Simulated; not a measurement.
In doubt: masses and optical values from hybrid runs of this build are listed as unsure (in some of the runs), which bears on the screening that GW takes from such a start.

Consider SbSI (Pna2_1).

```
Sb S I
1.0
     9.15055    0.00000    0.00000
     0.00000   10.70290    0.00000
     0.00000    0.00000    4.14322
Sb S I
4 4 4
Direct
  0.60438 0.37782 0.28102
  0.39562 0.62218 0.78102
  0.89562 0.87782 0.78102
  0.10438 0.12218 0.28102
  0.35002 0.45980 0.26733
  0.64998 0.54020 0.76733
  0.14998 0.95980 0.76733
  0.85002 0.04020 0.26733
  0.00985 0.68223 0.26096
  0.99015 0.31777 0.76096
  0.49015 0.18223 0.76096
  0.50985 0.81777 0.26096
```

The cell and positions are those that the Materials Project relaxed with its own functionals (PBE, PBE+U or r2SCAN), kept fixed. Spin-orbit coupling is left out unless a run names it. PAW set soft_2, made with PBE.

Gaps computed with an electronic-structure code without a self-energy: HSE06 2.36 eV and PBE0 2.98 eV.

**Question.** What gap should G0W0 on HSE06 give (2×2×4 mesh, 428 empty bands, screening to 60 eV, default PAW files)?

About 2.64 eV: on its mesh the run moves the gap from 2.47 eV by +0.29 eV, and the mesh misses the edges by 0.11 eV. Among the scalar-relativistic levels given, HSE06 is nearest (−0.28 eV). Bands and cutoff are finite, so the gap is not at the basis limit. The miss can reach some tenths of an eV and take either sign; the mesh is an error of its own. The 2×2×4 mesh is coarse for this cell (its supercell is 17 Å along the shortest edge). The RPA ε∞ on it, from the HSE06 start, is 4.04, 5.88 and 8.51; such meshes misread the long-range screening, most where the gap is narrow. The many-body steps are scalar-relativistic: spin-orbit coupling is not in them.

Wall times of the underlying runs (SbSI, 12 atoms, k-mesh 2×2×4, cutoff 420 eV), all on 1 × NVIDIA GB200 (shared by up to 2 runs) with 24 threads of Arm Neoverse V2, shared host:

| run | level | empty bands | screening cutoff | frequencies | wall time |
| --- | --- | --- | --- | --- | --- |
| SCF and bands | HSE06 | – | – | – | 13 s |
| G0W0 | HSE06 | 428 | 60 eV | contour deformation | 45 s |
| SCF and bands | PBE0 | – | – | – | 14 s |

[Paths, hosts, dates, memory and timing lines, banners, echoed tables and standing remarks are left out of the program output.]

[Logs are printed without paths, hosts, clocks, repeated set-up lines and the standing remarks that a program may print on its own settings, such as how far it seeks lower states.]

[Runs of the session that timed out or met a known fault of the program may be left out.]

[Cells called generated may have been cut or substituted from an entry of the Crystallography Open Database or the Materials Project.]

[Hosts, paths, dates, database ids (printed as entryN), source tags and the programs' standing remarks are cut or masked in the printed files.]
